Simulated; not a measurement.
# V_Br-H2 in KBr (Fm-3m), charge +1, part 2 of 2

How does the lattice of KBr (Fm-3m) respond to V_Br-H2 at charge +1, and which states lie at the filling edge? The model is a cell of 54 host atoms with 1 Br taken out and 2 H put in.

Plane-wave PAW DFT, PBEsol; relaxation and single points of a defect supercell at fixed charge in a uniform background.

So far. Step 2 (Relaxation, PBEsol): Neighbours of the added atoms: H54: Br24 2.24, K46 2.69, K28 2.69 Å; H55: Br31 2.24, K32 2.69, K50 2.69 Å.

**3. Single point**

Level of this step: plane-wave PAW DFT, PBEsol; single point of a charged defect supercell on the structure relaxed with PBEsol; PAW set soft_1.

The relaxed structure is kept and the sampling changed to a 2×2×2 shifted mesh. This run also reports how far each state near the gap is spread, and the spin density at the nuclei.

The sampling is now a 2×2×2 shifted mesh.

File qp1_M2.point/input.yaml:

```yaml
crystal:
  checkpoint: "../qp1_M2.relax.run"
  host: checkpoint
total_charge: 1
basis:
  ecutwfc: 420
  xc_grid: 2
hamiltonian:
  xc: pbesol
  pseudopotentials: { kind: paw, paw: { folder: soft_1 }, xc_functional: pbe }
kpoints:
  mp_grid: { grid: [2, 2, 2], shift: [0.5, 0.5, 0.5] }
magnetization:
  spin_polarized: true
  initial_magnetization: 2
  spin_locking: { lock_magnetization: hard }
scf:
  occupations: { method: fermi_dirac, width: 0.01 }
  max_iter: 60
output:
  forces: true
  eigenvalues: true
  charged_corrections:
    epsilon: 2.62
    static_epsilon: 5.31
    defect_position: [0.5, 0.5, 0.5]
  eigenstates: { localisation: true }
  populations: true
  efg: {}
  band_densities: [{ bands: [v1, v1] }, { bands: [c1, c1] }]
  write_density: true
  write_potential: true
  volumetric_format: npy
  elf: true
checkpoint:
  read: "../qp1_M2.relax.run"
  write: "../qp1_M2.point.run"
  compress: false
  write_wavefunctions: false
  write_every: 100000
```

The run is started by

```sh
$ dft run input.yaml --threads 4 --pin off --max-ram 15073MiB --backend cpu --events-out ev --progress --plain --runs-dir out
```

Numbers of over 12 decimals in the logs are rounded to 6 here.

What it wrote:

```text
[...]
crystal.checkpoint: the structure is that of <dir>, a `relax` run, at its step 18: its result, under pbesol at a charge of 1 e; 55 atoms read, 0 with a starting moment; crystal.structure_sha256 for this input is
[...]
Crystal: 55 atoms, lattice volume = 1896.768 Å³
Basis set: ecut = 420 eV, 37117 PW (Γ), exchange–correlation on 192×192×192 points (8 copies of the dense FFT grid, shifted against one another)
Bands: 269, of which v1, the nominal top of the filled ones, is band 213 counted from 1 (212 counted from 0)
Symmetry: 1 space group operations
[...]
k-points: 4 of 8 (time reversal used)
[...]
Stability of the state it starts from, as read at its close in the collinear treatment: not read negative (Ritz values of 1 − χ₀K, real part plus size of imaginary part, from 0.91 to 1.0, by its mixing steps under no symmetry); [...]
Starting moments: Σ|m| = 2 μB on 55 of 55 sites; this step starts from the density that it was given
[...]
iter 1 solved again at ethr=4.50e-8 eV; its pass at ethr=3.10e-3 eV (dr2=1.91e-4 eV) is discarded
[...]
SCF iter   5: F=-112203.585558 eV  HF=-112203.585558 eV  |F-HF|=1.18e-8  |Δ(HF+E_count)|=   2.33e-7  Δρ=3.52e-7 (↑3.05e-7 ↓3.52e-7)  dr2=1.63e-8  dr2_m=2.16e-10  M=2.000 μB ∫|m|=2.089 μB  ethr=2.35e-11  ⟨swp⟩=22.2  Hψ=17848  notcnv=0
SCF 1 converged in 5 iterations: F = -112203.585558 eV  dr2 = 1.63e-8
[...]
WARN: The input density's exchange-correlation potential varies sharply where the density is thin. Do not read a vacuum level from v_tot or v_xc, or from such a field of the output density. [...]
SCF converged after 5 iterations
Magnetization: 2.0000 μB (214.0000 up, 212.0000 down)
Absolute magnetization: 2.0824 μB (∫|ρ↑−ρ↓|, with the PAW one-centre terms)
[...]
Per-site moments (μB) at R_I (Å): [(3.729492513526809e-5, 1.324666), (0.00202688, 1.341836), (0.000298373, 1.349770), [... 52 left out ...]
Free energy (F): -112203.585558 eV
[...]
Internal energy: -112203.585558 eV  (E = F + TS)
E sigma→0 (E₀):  -112203.585558 eV
Fermi energy:    2.921869 (↑ 3.912179, ↓ 2.349406) eV
[...]
--- Forces (eV/Å), atoms counted from 1 ---
  atom   1  K     -0.00041642     0.00026293     0.00037709
  atom   2  Br     0.00110416    -0.00093593    -0.00091058
  [... 21 atoms left out ...]
  atom  24  Br    -0.00078933     0.00292845    -0.00166380
  [... 3 atoms left out ...]
  atom  28  K      0.00066026     0.00122998     0.00005437
  [... 2 atoms left out ...]
  atom  31  Br    -0.00014935    -0.00280416     0.00408829
  atom  32  K      0.00056496     0.00032894     0.00125900
  [... 1 atom left out ...]
  atom  34  K     -0.00088383    -0.00076361    -0.00081286
  [... 9 atoms left out ...]
  atom  44  K      0.00026308     0.00014885     0.00029222
  [... 1 atom left out ...]
  atom  46  K     -0.00078551    -0.00046875    -0.00182465
  [... 3 atoms left out ...]
  atom  50  K     -0.00101042    -0.00217248    -0.00098960
  [... 3 atoms left out ...]
  atom  54  H      0.00251141    -0.00327540     0.00284958
  atom  55  H      0.00230578     0.00397283    -0.00384080
  max |Σ_I F_I| component: 2.23e-5 eV/Å
--- PAW observables at the nuclei: V_zz in 10²¹ V/m², potentials from the cell's mean, atoms counted from 1 ---
  [... 46 lines on atoms farther from the defect left out ...]
  atom  24  Br V_zz =   +17.148966   η = 0.0466   by run symmetry: allowed
            electrostatic potential = -4904.145014 V   contact ρ = 300931.099627 e/Å³   contact ρ_s (e/Å³): all electrons +2.786307, valence +2.759036
  [... 6 lines on atoms farther from the defect left out ...]
  atom  28  K  V_zz =    +1.046946   η = 0.3266   by run symmetry: allowed
[...]
atom  31  Br V_zz =   +17.183230   η = 0.0467   by run symmetry: allowed
[...]
atom  32  K  V_zz =    +1.045516   η = 0.3269   by run symmetry: allowed
[...]
atom  34  K  V_zz =    +1.386033   η = 0.0273   by run symmetry: allowed
[...]
atom  44  K  V_zz =    +1.264814   η = 0.0784   by run symmetry: allowed
[...]
atom  46  K  V_zz =    +1.044786   η = 0.3291   by run symmetry: allowed
[...]
atom  50  K  V_zz =    +1.043299   η = 0.3288   by run symmetry: allowed
[...]
atom  54  H  V_zz =    +0.114892   η = 0.9856   by run symmetry: allowed
[...]
atom  55  H  V_zz =    +0.114994   η = 0.9801   by run symmetry: allowed
[...]
--- Charged-cell corrections in eV (Makov–Payne, q = +1.000 e, ε = 2.620 of the electrons, 5.310 with the ions) ---
[...]
E_corr1          = +0.641193  (monopole, q²α_M/2εL)
  F Makov-Payne    = n/a  (the rows are of the electrons' constant alone; dft place-levels tells what screens the charge)
[...]
--- Band table (eV; the first three rows and the last of 8) ---
[...]
[... further k-points left out ...]
--- Löwdin populations: 55 sites ---
  site symbol       q [e]    m [muB]
     0      K      8.2804     0.0000
     1     Br      7.6579     0.0019
  [... 21 atoms left out ...]
    23     Br      7.5141     0.2017
  [... 3 atoms left out ...]
    27      K      8.2660     0.0094
  [... 2 atoms left out ...]
    30     Br      7.5137     0.2021
    31      K      8.2660     0.0094
  [... 1 atom left out ...]
    33      K      8.2588     0.0008
  [... 9 atoms left out ...]
    43      K      8.2733     0.0162
  [... 1 atom left out ...]
    45      K      8.2660     0.0094
  [... 3 atoms left out ...]
    49      K      8.2660     0.0094
  [... 3 atoms left out ...]
    53      H      1.1417     0.6944
    54      H      1.1419     0.6940
  spilling = 0.003500 (of n_electrons = 426.000000)
--- Band densities, each state counted as filled ---
  window                                       electrons  max residual (eV)  cut levels
  bands: [v1, v1]                    1.000000 + 1.000000             9.1e-5           0
  bands: [c1, c1]                    1.000000 + 1.000000             7.1e-5           0
```

The job ended after 5.9 min (4 threads of Arm Neoverse V1, shared host; peak memory 9.2 GiB).

The column dr2 measures how far the density is from self-consistency, as an energy; F and HF (Harris–Foulkes) agree once it is small.

Under PBEsol at a 2×2×2 shifted mesh the largest force component on this structure is 0.00 eV/Å.

States next to the filling edge at the first k-point, on the run's own zero (eigenstates.tsv). The participation number counts the atoms that a state is spread over, of 55; bands count from 0.

```tsv
spin	band	energy (eV)	occupation	participation	largest share on	share
down	206	0.877	1.00	16.6	Br35	0.14
down	207	0.887	1.00	16.3	Br20	0.13
down	208	0.911	1.00	13.8	Br37	0.11
down	209	0.958	1.00	23.2	Br53	0.08
down	210	1.036	1.00	24.4	Br35	0.07
down	211	1.042	1.00	23.1	Br47	0.07
down	212	3.652	0.00	5.2	H54	0.30
down	213	3.980	0.00	4.5	H55	0.32
down	214	5.719	0.00	52.2	K34	0.04
down	215	6.401	0.00	17.4	K34	0.14
down	216	6.713	0.00	50.8	K28	0.03
up	208	0.910	1.00	13.4	Br37	0.12
up	209	0.952	1.00	22.5	Br53	0.09
up	210	1.032	1.00	23.7	Br35	0.07
up	211	1.039	1.00	22.8	Br47	0.07
up	212	1.977	1.00	6.0	H54	0.23
up	213	2.183	1.00	5.4	H55	0.24
up	214	5.632	0.00	49.0	K34	0.05
up	215	6.237	0.00	17.8	H54	0.12
up	216	6.689	0.00	51.3	K28	0.03
up	217	6.994	0.00	35.6	K44	0.07
up	218	7.067	0.00	52.1	K28	0.03
```

Under PBEsol at the first k-point of a 2×2×2 shifted mesh, the highest filled state is spin up, spread over 5 of 55 atoms, and the lowest empty one, 1.47 eV above it, is spin down, spread over 5 of 55 atoms.

Valence electrons by atom (Löwdin), nearest atoms first, with the excess over far atoms of the same element, which can also hold differences between inequivalent host sites (the log counts sites from 0):

```tsv
atom	distance from the centre (Å)	electrons	excess
H55	2.65	1.142	-
H54	2.65	1.142	-
K44	3.30	8.273	-0.004
K28	3.46	8.266	-0.011
K32	3.46	8.266	-0.011
K46	3.53	8.266	-0.011
K50	3.53	8.266	-0.011
K34	3.53	8.259	-0.018
```

The largest moments in the atoms' spheres: H54 0.52, H55 0.52, Br31 0.12, Br24 0.12, Br39 0.02, Br22 0.02 μB.

Contact couplings A = (2/3) μ0 ge μB gN μN ρs / (2S h), for each element's most abundant magnetic isotope:

```tsv
atom	isotope	distance from the centre (Å)	contact spin density (e/Å³)	A (MHz)
H54	1H	2.65	1.54	509.8
H55	1H	2.65	1.54	509.5
Br31	79Br	4.53	2.80	232.9
Br24	79Br	4.53	2.79	232.0
Br39	79Br	4.60	0.200	16.7
Br43	79Br	4.60	0.200	16.6
Br22	79Br	4.55	0.199	16.6
Br26	79Br	4.55	0.199	16.6
Br2	79Br	8.00	0.0261	2.2
Br20	79Br	8.01	0.0259	2.2
```

Spin density in the ac plane at fractional y = 0.500, through the centre, with atoms of Br within 0.45 Å of it.

Ten even steps from '0' (-0.05 × 1e-2 e/Å³) to '9' (1.04 × 1e-2 e/Å³), each cell a mean:
```
000000000000000000000000000000000000000
000000000000000000000000000000000000000
000000000000000000000000000000000000000
000000000000000000000000000000000000000
000000000000000000000000000000000000000
000000000000000000000000000000000000000
000000000000000000000000000000000000000
000000000000000000000000000000000000000
000000000000000000000000000000000000000
000000000000000000000000000000000000000
000000000000000001111000000000000000000
000000000000000001111100000000000000000
000000000000000001111111000000000000000
000000000000000001223332110000000000000
000000000000000001235665321000000000000
000000000000000000125899742000000000000
000000000000000000002479852100000000000
000000000000000001210024542000210000000
000000000000000001376200111002772000000
000000000000000122215620000002770032100
000000000000000124651121000000120166411
000000000000000011343100000000000034321
000000000000000000111100000000000001111
000000000000000000000000000000000000000
```
Columns run along a (13.9 Å), rows up along c (13.9 Å). Atoms in or near the plane, at fractional coordinates: Br at (0.17, 0.17), Br at (0.17, 0.50), Br at (0.17, 0.83), Br at (0.50, 0.17), Br at (0.50, 0.83), Br at (0.83, 0.17), Br at (0.83, 0.50), Br at (0.84, 0.84).

Electrostatic potential energy in the ac plane at fractional y = 0.500, through the centre, with atoms of Br within 0.45 Å of it. With pseudopotentials it is smooth inside the atoms' cores, unlike the true potential.

Ten even steps from '0' (-57 eV) to '9' (7 eV), each cell a mean:
```
999999999999999999999999999999999999999
999999999999999999999999999999999999999
999964468999999986447999999998533699999
999961003899999985000489999999500038999
999985100599999998410169999999851016999
999999865799999999975579999999998668999
999999999999999999999999999999999999999
999999999999999999999999999999999999999
999999999999999999999999999999999999999
999999999999999999999999999999999999999
999863368999999999999999999998533699999
999950003899999999999999999999500048999
999985101599999999999999999999851016999
999999876899999999999999999999998668999
999999999999999999999999999999999999999
999999999999999999999999999999999999999
999999999999999999999999999999999999999
999999999999999998899999999999889999999
999863468999999985236899999998523589999
999950003899999985000389999999500038999
999985101699999998510269999999852016999
999999866899999999987789999999998778999
999999999999999999999999999999999999999
999999999999999999999999999999999999999
```
Columns run along a (13.9 Å; values clipped at the 3rd and 97th percentile), rows up along c (13.9 Å). Atoms in or near the plane, at fractional coordinates: Br at (0.17, 0.17), Br at (0.17, 0.50), Br at (0.17, 0.83), Br at (0.50, 0.17), Br at (0.50, 0.83), Br at (0.83, 0.17), Br at (0.83, 0.50), Br at (0.84, 0.84).

ELF in the ac plane at fractional y = 0.500, through the centre, with atoms of Br within 0.45 Å of it. It is the smooth field of the valence electrons, not physical close to the nuclei.

Ten even steps from '0' (0.00) to '9' (0.88), each cell a mean:
```
013444210000001344320000000245543100000
037899874100004789986410001478998741000
048999999730004899999963001589988997300
027996138984002799514897300279940289840
003799525997300379942699720037995379972
000268999998510036899999740002589999974
000003578887520001478887620000025788752
000000012333310000023433100000000122210
013554310000000000000000000135543100000
147899874100000000000000001478998741000
048998899741000000000000002589988997300
027994038985200000000000001589940399740
003799536997410000000000000148995379972
000258999997410000000000000002689999973
000002578875200000001111000000025788752
000000011221000001000011000011000112210
013554310000002456531000000256653100000
147899874100015899987410001479999751000
048998899730015899879963000489987997300
027994038984002799403897300279940289840
003799537997200379964899720037996479972
000268999997400025899999730001589999974
000002578875200000257777520000024677752
000000011221000000000111100000000011110
```
Columns run along a (13.9 Å), rows up along c (13.9 Å). Atoms in or near the plane, at fractional coordinates: Br at (0.17, 0.17), Br at (0.17, 0.50), Br at (0.17, 0.83), Br at (0.50, 0.17), Br at (0.50, 0.83), Br at (0.83, 0.17), Br at (0.83, 0.50), Br at (0.84, 0.84).

From the caveats of place-levels on the PBEsol run of this state at a 2×2×2 shifted mesh, each cut to its opening words:

- charge +1 (2 μB): it parts from the run at its places by a charge that spreads by about 2.6 Å along one vector (2 Å or more is wide), by its potential at epsilon 2.62, taken for [...]
- charge +1 (2 μB): its alignment with the host at atomic sites is doubtful: the cell is too small to show whether the defect's potential has decayed: take a larger one
- charge +1 (2 μB): flagged: stability check not made

**4. What came out**

```
charge                                                                 : +1
total moment                                                           : 2.00 μB, locked in the input
energy over the lowest state of this charge, uncorrected               : 4.21 eV
energy gained in the first finished relaxation of this state as set up : 3.15 eV, from the start as set up
largest displacement from the places given at the start                : 1.96 Å
atoms nearest to the centre                                            : H 2.65, H 2.65, K 3.30, K 3.46, K 3.46, K 3.53, K 3.53, K 3.53 Å
correction by place-levels, image charge and alignment (PBEsol)        : 0.19 eV
highest filled state at the first k-point                              : spin up, spread over 5 of 55 atoms
lowest empty state at the first k-point                                : 1.47 eV above it, spin down, spread over 5 of 55 atoms
largest moment in an atom's sphere                                     : 0.52 μB on H54; 1 other comes within a tenth of that
largest contact hyperfine coupling                                     : 510 MHz (1H, H54)
```

In words: At charge +1 the cell relaxes by 3.15 eV from its start (a figure that depends in part on that start) in its first finished relaxation; after the last one (PBEsol) atoms stand up to 1.96 Å from the places given at the start; at the first k-point the highest filled state is spread over 5 of 55 atoms and the lowest empty one lies 1.47 eV above it. place-levels (PBEsol) holds charge +1 at 0 μB (lowest) and 2 μB (4.21 eV over the lowest), and puts (+1/0) at 3.80 eV above the valence top, with a gap of 4.34 eV. Another run of this charge, with another spin or start, lies 4.21 eV lower under PBEsol at a 2×2×2 shifted mesh, so this is not the ground state. The energy fell by 3.152 eV from the randomly displaced start; against the sites as typed, H54 ends farthest off, by 1.96 Å, once the mean shift is taken out. Limits: PBEsol makes the gap too small and tends to spread out bound carriers.

[Logs are printed without paths, hosts, clocks, repeated set-up lines and the standing remarks that a program may print on its own settings, such as how far it seeks lower states.]

[Hosts, paths, dates, database ids (printed as entryN), source tags and the programs' standing remarks are cut or masked in the printed files.]

[A defect's name tells the site on which it was built; relaxed atoms can leave that site.]

[For some hosts the program warned that the k-mesh of the response run may be too coarse for force constants and the static dielectric constant; such warnings are not shown here.]
